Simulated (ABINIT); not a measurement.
### InP (F-43m): zero-point renormalisation of the gap

Symmetry: F-43m, No. 216, cubic system. The conventional cell has a = 5.727 Å, b = 5.727 Å, c = 5.727 Å, α = 90.00°, β = 90.00°, γ = 90.00°. Nearest to In lie 4 P at 2.48 Å. Nearest to P lie 4 In at 2.48 Å. Farther neighbours are not listed.

```
In P
1.0
    -2.86368    0.00000    2.86368
     0.00000    2.86368    2.86368
    -2.86368    2.86368    0.00000
In P
1 1
Direct
  0.00000 0.00000 0.00000
  0.25000 0.25000 0.25000
```

| Property | Result |
| --- | --- |
| method | DFT LDA, scalar-relativistic, plane waves, HGH norm-conserving pseudopotentials |
| program | ABINIT 10.8.3 |
| settings of one run | cutoff 24 Ha, 8×8×8 k-mesh, nonlocal form spherical harmonics, fixed occupations, tolvrs 1.00e-10, 4×4×4 q-mesh |
| notes | The database entry behind the starting cell differs from later determinations by our own check (0.1 to 0.3 % short, probably kX units). The program’s warnings: Pseudopotential file pspxc: 1, not equal TO input ixc: 7 
 and ASR/=0 not allowed with q/=0 => ASR reset to 0 locally 
. The field response is not converged in its k mesh. ε∞, the Born charges and what follows from them are probably not converged in the k mesh. These are harmonic frequencies at zero temperature: anharmonic shifts and linewidths and thermal expansion are left out. The HGH files keep few electrons and have no core correction, which is cheap but rough for In. |
| space group after relaxation | F-43m |
| volume per atom | 23.5 Å³ |
| highest optical zone-centre mode (no LO-TO term) | 311.6 cm⁻¹ |
| highest mode moved by the LO-TO term (probably not converged in the k mesh) | 346.7 cm⁻¹ |
| mean high-frequency dielectric constant (probably not converged in the k mesh) | 10.7 |
| largest Born charge in size (third of the trace) (probably not converged in the k mesh) | 2.45 e |
| mean static dielectric constant (probably not converged in the k mesh) | 13.3 |
| q mesh | 4×4×4 |
| lowest mode on the q mesh (acoustic ones at the zone centre apart) | 48.6 cm⁻¹ |
| zero-point energy per atom | 39.5 meV |
| heat capacity at 300 K | 22.4 J/(mol atoms K) |
| vibrational entropy at 300 K | 30.9 J/(mol atoms K) |
| Kohn-Sham gap on the mesh | 1.24 eV |
| zero-point shift of the gap | -37 meV |
| shift of the gap at 300 K | -99 meV |
| imaginary modes on the q mesh | none |

Electron-phonon coupling alone, on the mass shell and without the expansion of the lattice, changes the 1.24 eV Kohn-Sham gap of InP (F-43m) by -37 meV at 0 K and by -99 meV at 300 K, in the last sum; the other sums gave -32, -34 and -35 meV at 0 K. At the LDA level the optical modes of InP (F-43m) at the zone centre (no LO-TO term) lie at 312 cm⁻¹.

Wall times in the study that this comes from, which may hold more runs than are used here (ABINIT, LDA, InP, 2 atoms), on shared hosts:

| run | k-mesh | cutoff | q-mesh | fine q-mesh | hardware | runs | wall time |
| --- | --- | --- | --- | --- | --- | --- | --- |
| single point | 6×6×6 | 24 Ha | – | – | 16 MPI ranks of Arm Neoverse V2 | 1 | 1.1 s |
| relax cell and atoms | 8×8×8 | 31 Ha | – | – | 16 MPI ranks of Arm Neoverse V2 | 1 | 5.7 s |
| single point | 8×8×8 | 24 Ha | – | – | 16 MPI ranks of Arm Neoverse V2 | 1 | 1.4 s |
| non-self-consistent bands | 8×8×8 | 24 Ha | – | – | 16 MPI ranks of Arm Neoverse V2 | 1 | 1.1 s |
| zone-centre linear response | 8×8×8 | 24 Ha | – | – | 16 MPI ranks of Arm Neoverse V2 | 1 | 22 s |
| phonons by linear response | 8×8×8 | 24 Ha | 4×4×4 | – | 16 MPI ranks of Arm Neoverse V2 | 1 | 3.2 min |
| phonon dispersion | 8×8×8 | 24 Ha | 4×4×4 | – | 1 thread of Arm Neoverse V2 | 1 | 0.79 s |
| phonon density of states | 8×8×8 | 24 Ha | 4×4×4 | – | 1 thread of Arm Neoverse V2 | 1 | 2.1 s |
| zone-centre analysis | 8×8×8 | 24 Ha | – | – | 1 thread of Arm Neoverse V2 | 1 | 0.51 s |
| non-self-consistent bands | 24×24×24 | 24 Ha | – | – | 16 MPI ranks of Arm Neoverse V2 | 1 | 9.6 s |
| band edges against temperature | 24×24×24 | 24 Ha | 4×4×4 | 4×4×4 | 16 MPI ranks of Arm Neoverse V2 | 1 | 1.6 s |
| band edges against temperature | 24×24×24 | 24 Ha | 4×4×4 | 12×12×12 | 16 MPI ranks of Arm Neoverse V2 | 1 | 6.4 s |
| band edges against temperature | 24×24×24 | 24 Ha | 4×4×4 | 24×24×24 | 16 MPI ranks of Arm Neoverse V2 | 2 | 16 s each |

Each time is that of one step. Some steps read the files of earlier runs, which need not all be listed here.

[Host names and launcher messages were left out of these logs when they were recorded.]

[Logs are printed without paths, hosts, clocks, repeated set-up lines and the standing remarks that a program may print on its own settings, such as how far it seeks lower states.]

[Hosts, paths, dates, database ids (printed as entryN), source tags and the programs' standing remarks are cut or masked in the printed files.]
